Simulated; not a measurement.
# CdS (Hawleyite): band edges against volume, part 3 of 4

Wanted: the band edges of CdS (Hawleyite) over a range of volumes. The cell was relaxed beforehand at this level; its volume lies 3.9 % under that of the starting entry.

DFT LDA, scalar-relativistic, plane waves, PAW.

So far, gap on the ground-state mesh (eV): step 2 (tight relaxation) 0.947; step 3 (another volume, V/V0 1.06) 0.824; step 5 (curvature at the band edges, V/V0 1.06) 0.824; step 8 (curvature at the band edges, V/V0 1.03) 0.885; step 11 (curvature at the band edges, V/V0 0.97) 1.01.

**13. Bands over the whole zone, band mesh 14×14×14, V/V0 0.94**

input.yaml reads:

```yaml
crystal:
  lattice:
    - [0.0, 2.8194977354, 2.8194977354]
    - [2.8194977354, 0.0, 2.8194977354]
    - [2.8194977354, 2.8194977354, 0.0]
  atoms:
    - { symbol: Cd, position: [0.0, 0.0, 0.0] }
    - { symbol: S, position: [0.75, 0.75, 0.75] }
kpoints:
  mp_grid: { grid: [8, 8, 8] }
  band_path:
    path:
      - [[0.0, 0.0, 0.0], [-0.5, -0.5, 0.0], [-0.375, -0.375, 0.25]]
      - [[-0.375, 0.0, 0.375], [0.0, 0.0, 0.0], [0.0, 0.0, 0.5], [-0.5, -0.25, 0.25], [-0.5, -0.5, 0.0]]
    npoints: 8
hamiltonian:
  xc: lda
scf:
  occupations: { method: gaussian, width: 0.01 }
  n_extra_bands: 8
output:
  eigenvalues: true
  boltztrap: { nscf_kmesh: [14, 14, 14] }
checkpoint:
  read: start.run
  write: ck
  compress: false
  write_wavefunctions: false
  write_every: 100000
```

On the command line:

```console
$ dft run input.yaml --threads 4 --pin off --max-ram 8192MiB --backend cpu --events-out ev --progress --plain --runs-dir out
```

Numbers of over 12 decimals in the logs are rounded to 6 here.

Log:

```text
[...]
Crystal: 2 atoms, lattice volume = 44.828 Å³
Basis set: ecut = 420 eV, 893 PW (Γ)
Bands: 21, of which v1, the nominal top of the filled ones, is band 13 counted from 1 (12 counted from 0)
Symmetry: 24 space group operations
[...]
k-points: 29 of 512 (time reversal used)
[...]
--- Band table (eV; the first three rows and the last of 29) ---
  k-point 0: bands = [... 9 lower, 0.5895, 8.1639, 8.1639, 8.1639, 9.2353, 14.4468, 14.4468, 14.4468, ... 4 higher]
  k-point 1: bands = [... 9 lower, 0.5875, 7.0092, 8.0117, 8.0117, 10.1273, 14.2066, 14.6749, 14.6749, ... 4 higher]
  k-point 2: bands = [... 9 lower, 0.5939, 5.3401, 7.6721, 7.6721, 10.8960, 14.3076, 15.0190, 15.0190, ... 4 higher]
  k-point 28: bands = [... 9 lower, 1.4169, 3.6336, 5.3345, 5.5420, 13.3668, 13.8358, 15.3297, 15.9207, ... 4 higher]
[key lines of the parts left out:]
SCF converged after 2 iterations
Free energy (F): -8988.603755 eV
Fermi energy:    8.699638 eV
```

It took 2.1 s on 4 threads of Arm Neoverse V2, shared host; peak memory 0.36 GiB; 7.7 s of CPU time.

The electronic bands at the labelled points (eV, zero at the Fermi level of the run; v1 is the highest filled band, c1 the lowest empty one):

```
    point     v3     v2     v1    c1    c2
        Γ  -0.54  -0.54  -0.54  0.54  5.75
  halfway  -3.07  -1.80  -1.80  3.00  4.04
        X  -5.06  -2.84  -2.84  2.60  3.69
  halfway  -5.07  -3.17  -2.73  2.93  4.05
        U  -5.11  -3.62  -2.41  3.42  4.96
jump to K  -5.11  -3.62  -2.41  3.42  4.96
  halfway  -3.63  -2.22  -1.06  3.15  5.43
        Γ  -0.54  -0.54  -0.54  0.54  5.75
  halfway  -3.36  -1.03  -1.03  2.20  5.61
        L  -5.72  -1.47  -1.47  2.35  6.27
  halfway  -5.36  -2.87  -2.04  3.89  4.99
        W  -5.07  -3.37  -3.16  4.67  5.14
  halfway  -5.06  -3.11  -3.00  3.39  4.29
        X  -5.06  -2.84  -2.84  2.60  3.69
```

The electronic bands as a text plot (rows in eV, shown from -5.7 to 3.7 only):

```
    3.5 |            +   ++                          +       +
    3.1 |     ++++     ++       +                             +
    2.7 |         +++++                             +          ++
    2.3 |    +                   ++         ++++++++
    1.9 |  ++                      ++      +
    1.5 |                                ++
    1.1 | +                          +
    0.8 |                               +
    0.4 |+                            ++
    0.0 |
   -0.4 |*                           ****
   -0.8 | ***                    *****  ****
   -1.2 |    *                ***  ***      ****
   -1.6 |  ** **            **   **      **     ******
   -2.0 |                  *       **               * *
   -2.4 |    *  ***      **     *          *         * *
   -2.8 |          ******     ** **                   * **    ***
   -3.2 |     **       **   **              *          *  *****
   -3.6 |       **       ***    *                       ***
   -4.0 |
   -4.3 |         *           **             **
   -4.7 |          **       **                 *
   -5.1 |            *******                           **********
   -5.5 |                                       *******
         Γ           X  U|K            Γ         L        W     X
```

On this path the gap is direct, 1.07 eV, with the valence top at Γ and the conduction bottom at Γ.

**14. Effective masses, V/V0 0.94**

input.yaml, the sections that differ from step 13:

```yaml
kpoints:
  mp_grid: { grid: [8, 8, 8] }
output:
  eigenvalues: true
  eigenstates:
    kpoints:
      - [0.0, 0.0, 0.0]
      - [0.0, 0.003589896, 0.003589896]
      - [0.003589896, 0.0, 0.003589896]
      - [0.003589896, 0.003589896, 0.0]
      - [0.00253844, 0.00253844, 0.00507688]
      - [-0.00253844, 0.00253844, 0.0]
      - [0.00253844, 0.00507688, 0.00253844]
      - [-0.00253844, 0.0, 0.00253844]
      [... 98 more points cut here ...]
# crystal, hamiltonian, scf, checkpoint: as in step 13
```

Log:

```text
[...]
Crystal: 2 atoms, lattice volume = 44.828 Å³
Basis set: ecut = 420 eV, 893 PW (Γ)
Bands: 21, of which v1, the nominal top of the filled ones, is band 13 counted from 1 (12 counted from 0)
Symmetry: 24 space group operations
[...]
k-points: 29 of 512 (time reversal used)
[...]
--- Band table (eV; the first three rows and the last of 29) ---
  k-point 0: bands = [... 9 lower, 0.5895, 8.1639, 8.1639, 8.1639, 9.2353, 14.4468, 14.4468, 14.4468, ... 4 higher]
  k-point 1: bands = [... 9 lower, 0.5875, 7.0092, 8.0117, 8.0117, 10.1273, 14.2066, 14.6749, 14.6749, ... 4 higher]
  k-point 2: bands = [... 9 lower, 0.5939, 5.3401, 7.6721, 7.6721, 10.8960, 14.3076, 15.0190, 15.0190, ... 4 higher]
  k-point 28: bands = [... 9 lower, 1.4169, 3.6336, 5.3345, 5.5420, 13.3668, 13.8358, 15.3297, 15.9207, ... 4 higher]
[key lines of the parts left out:]
SCF converged after 2 iterations
Free energy (F): -8988.603755 eV
Fermi energy:    8.699638 eV
```

Wall time 2 s (4 threads); peak memory 0.36 GiB; 7.4 s of CPU time.

Principal masses from central differences at 0.008 and 0.03 1/Å; none where several bands meet, where no mass tensor could be fitted or where the gap at the point is too small for a parabola. Band extrema:

```
      band  point  k1  k2  k3  valleys in the zone  degeneracy  E - E_VBM (eV)  direct gap there (eV)  m1 (m_e)  m2 (m_e)  m3 (m_e)  DOS mass of one valley (m_e)  conductivity mass (m_e)  non-parabolicity (1/eV)
conduction      Γ   0   0   0                    1           1           1.071                  1.071     0.115     0.115     0.115                         0.115                    0.115                     0.94
   valence      Γ   0   0   0                    1           3               0                  1.071         -         -         -                             -                        -                        -
```

At V/V0 = 0.94 the gap is 1.07 eV, from Γ to Γ, against 1.01 eV (Γ to Γ) at 0.97.

**15. Another volume, V/V0 0.9**

The next volume of the series.

The cell differs from the one that the last finished run ended in (a 3.987 → 3.930 Å, b 3.987 → 3.930 Å, c 3.987 → 3.930 Å).

input.yaml reads:

```yaml
crystal:
  lattice:
    - [0.0, 2.7789237814, 2.7789237814]
    - [2.7789237814, 0.0, 2.7789237814]
    - [2.7789237814, 2.7789237814, 0.0]
  atoms:
    - { symbol: Cd, position: [0.0, 0.0, 0.0] }
    - { symbol: S, position: [0.75, 0.75, 0.75] }
kpoints:
  mp_grid: { grid: [8, 8, 8] }
hamiltonian:
  xc: lda
scf:
  occupations: { method: gaussian, width: 0.02 }
output:
  forces: true
  stress: true
  eigenvalues: true
```

Log:

```text
[...]
Crystal: 2 atoms, lattice volume = 42.920 Å³
Basis set: ecut = 420 eV, 869 PW (Γ)
Bands: 17, of which v1, the nominal top of the filled ones, is band 13 counted from 1 (12 counted from 0)
Symmetry: 24 space group operations
[...]
k-points: 29 of 512 (time reversal used)
[...]
--- Band table (eV; the first three rows and the last of 29) ---
  k-point 0: bands = [... 9 lower, 1.1430, 8.8820, 8.8820, 8.8820, 10.0358, 15.1229, 15.1229, 15.1229]
  k-point 1: bands = [... 9 lower, 1.1407, 7.6977, 8.7168, 8.7168, 10.9254, 14.9010, 15.3637, 15.3637]
  k-point 2: bands = [... 9 lower, 1.1477, 5.9453, 8.3491, 8.3491, 11.6827, 15.0528, 15.7230, 15.7230]
  k-point 28: bands = [... 9 lower, 2.0637, 4.1077, 5.8136, 6.0839, 14.0604, 14.7203, 16.1042, 16.6117]
[key lines of the parts left out:]
SCF converged after 6 iterations
Free energy (F): -8988.521394 eV
Fermi energy:    9.459125 eV
P = ⅓ Tr σ = 9.1382 GPa (91.382 kbar)
```

Run time: 0.59 s. Hardware: 4 threads; peak memory 0.35 GiB; 1.8 s of CPU time.

The run ends at a pressure of 9.14 GPa.

**16. Bands over the whole zone, band mesh 14×14×14, V/V0 0.9**

input.yaml, the sections that differ from step 15:

```yaml
kpoints:
  mp_grid: { grid: [8, 8, 8] }
  band_path:
    path:
      - [[0.0, 0.0, 0.0], [-0.5, -0.5, 0.0], [-0.375, -0.375, 0.25]]
      - [[-0.375, 0.0, 0.375], [0.0, 0.0, 0.0], [0.0, 0.0, 0.5], [-0.5, -0.25, 0.25], [-0.5, -0.5, 0.0]]
    npoints: 8
scf:
  occupations: { method: gaussian, width: 0.01 }
  n_extra_bands: 8
output:
  eigenvalues: true
  boltztrap: { nscf_kmesh: [14, 14, 14] }
checkpoint:
  read: start.run
  write: ck
  compress: false
  write_wavefunctions: false
  write_every: 100000
# crystal, hamiltonian: as in step 15
```

Log:

```text
[...]
Crystal: 2 atoms, lattice volume = 42.920 Å³
Basis set: ecut = 420 eV, 869 PW (Γ)
Bands: 21, of which v1, the nominal top of the filled ones, is band 13 counted from 1 (12 counted from 0)
Symmetry: 24 space group operations
[...]
k-points: 29 of 512 (time reversal used)
[...]
--- Band table (eV; the first three rows and the last of 29) ---
  k-point 0: bands = [... 9 lower, 1.1430, 8.8820, 8.8820, 8.8820, 10.0358, 15.1229, 15.1229, 15.1229, ... 4 higher]
  k-point 1: bands = [... 9 lower, 1.1406, 7.6976, 8.7168, 8.7168, 10.9254, 14.9010, 15.3637, 15.3637, ... 4 higher]
  k-point 2: bands = [... 9 lower, 1.1477, 5.9453, 8.3491, 8.3491, 11.6827, 15.0528, 15.7230, 15.7230, ... 4 higher]
  k-point 28: bands = [... 9 lower, 2.0636, 4.1077, 5.8136, 6.0839, 14.0604, 14.7203, 16.1042, 16.6117, ... 4 higher]
[key lines of the parts left out:]
SCF converged after 2 iterations
Free energy (F): -8988.521394 eV
Fermi energy:    9.458967 eV
```

Wall time 2.3 s (4 threads); peak memory 0.36 GiB.

Electronic bands along the path, in eV, zero at the Fermi level of the run; v1 is the highest filled band, c1 the lowest empty one:

```
    point     v3     v2     v1    c1    c2
        Γ  -0.58  -0.58  -0.58  0.58  5.66
  halfway  -3.17  -1.94  -1.94  2.99  4.00
        X  -5.32  -3.06  -3.06  2.47  3.65
  halfway  -5.33  -3.42  -2.94  2.82  4.04
        U  -5.39  -3.88  -2.60  3.33  5.01
jump to K  -5.39  -3.88  -2.60  3.33  5.01
  halfway  -3.78  -2.40  -1.14  3.22  5.42
        Γ  -0.58  -0.58  -0.58  0.58  5.66
  halfway  -3.51  -1.11  -1.11  2.22  5.59
        L  -6.07  -1.58  -1.58  2.35  6.20
  halfway  -5.68  -3.06  -2.20  3.94  4.90
        W  -5.35  -3.65  -3.38  4.60  5.26
  halfway  -5.33  -3.37  -3.23  3.29  4.30
        X  -5.32  -3.06  -3.06  2.47  3.65
```

The electronic bands as a text plot (rows in eV, shown from -6.1 to 3.7 only):

```
    3.5 |            +    +                          +       +
    3.0 |     ++++      ++      +                   +         +
    2.6 |    +    ++++++         ++               ++           ++
    2.2 |                                   ++++++
    1.8 |  ++                      ++      +
    1.4 |                                ++
    1.0 | +                          +  +
    0.6 |+                            ++
    0.2 |
   -0.2 |
   -0.6 |**                        ********
   -1.0 | ***                   ******  *  **
   -1.4 |    *                **             *****
   -1.8 |  ** **            **   ****    **       ****
   -2.2 |       **         *    *                   * *
   -2.6 |    *    *      **                *         * *
   -3.0 |     **   ******     ** **                   * **   ****
   -3.4 |              **   **              *          *  *****
   -3.8 |       **       ***    *                       ***
   -4.2 |                                    **
   -4.7 |         *           **
   -5.1 |          **       **                 *
   -5.5 |            *******                           **********
   -5.9 |                                       *******
         Γ           X  U|K            Γ         L        W     X
```

The path shows a direct gap of 1.15 eV (valence top at Γ, conduction bottom at Γ).

**17. Effective masses, V/V0 0.9**

input.yaml, the sections that differ from step 16:

```yaml
kpoints:
  mp_grid: { grid: [8, 8, 8] }
output:
  eigenvalues: true
  eigenstates:
    kpoints:
      - [0.0, 0.0, 0.0]
      - [0.0, 0.003538236, 0.003538236]
      - [0.003538236, 0.0, 0.003538236]
      - [0.003538236, 0.003538236, 0.0]
      - [0.00250191, 0.00250191, 0.005003821]
      - [-0.00250191, 0.00250191, 0.0]
      - [0.00250191, 0.005003821, 0.00250191]
      - [-0.00250191, 0.0, 0.00250191]
      [... 98 more points cut here ...]
# crystal, hamiltonian, scf, checkpoint: as in step 16
```

Log:

```text
[...]
Crystal: 2 atoms, lattice volume = 42.920 Å³
Basis set: ecut = 420 eV, 869 PW (Γ)
Bands: 21, of which v1, the nominal top of the filled ones, is band 13 counted from 1 (12 counted from 0)
Symmetry: 24 space group operations
[...]
k-points: 29 of 512 (time reversal used)
[...]
--- Band table (eV; the first three rows and the last of 29) ---
  k-point 0: bands = [... 9 lower, 1.1430, 8.8820, 8.8820, 8.8820, 10.0358, 15.1229, 15.1229, 15.1229, ... 4 higher]
  k-point 1: bands = [... 9 lower, 1.1406, 7.6976, 8.7168, 8.7168, 10.9254, 14.9010, 15.3637, 15.3637, ... 4 higher]
  k-point 2: bands = [... 9 lower, 1.1477, 5.9453, 8.3491, 8.3491, 11.6827, 15.0528, 15.7230, 15.7230, ... 4 higher]
  k-point 28: bands = [... 9 lower, 2.0636, 4.1077, 5.8136, 6.0839, 14.0604, 14.7203, 16.1042, 16.6117, ... 4 higher]
[key lines of the parts left out:]
SCF converged after 2 iterations
Free energy (F): -8988.521394 eV
Fermi energy:    9.458967 eV
```

The job ended after 2 s (4 threads; peak memory 0.36 GiB; 7.2 s of CPU time).

Principal masses from central differences at 0.008 and 0.03 1/Å; none where several bands meet, where no mass tensor could be fitted or where the gap at the point is too small for a parabola. Band extrema:

```
      band  point  k1  k2  k3  valleys in the zone  degeneracy  E - E_VBM (eV)  direct gap there (eV)  m1 (m_e)  m2 (m_e)  m3 (m_e)  DOS mass of one valley (m_e)  conductivity mass (m_e)  non-parabolicity (1/eV)
conduction      Γ   0   0   0                    1           1           1.154                  1.154     0.121     0.121     0.121                         0.121                    0.121                        -
   valence      Γ   0   0   0                    1           3               0                  1.154         -         -         -                             -                        -                        -
```

At V/V0 = 0.9 the gap is 1.15 eV, from Γ to Γ, against 1.07 eV (Γ to Γ) at 0.94.

(Part 3 of 4 ends here.)

[Launcher and loader lines and one remark on files are left out of these logs.]

[Logs are printed without paths, hosts, clocks, repeated set-up lines and the standing remarks that a program may print on its own settings, such as how far it seeks lower states.]

[Hosts, paths, dates, database ids (printed as entryN), source tags and the programs' standing remarks are cut or masked in the printed files.]
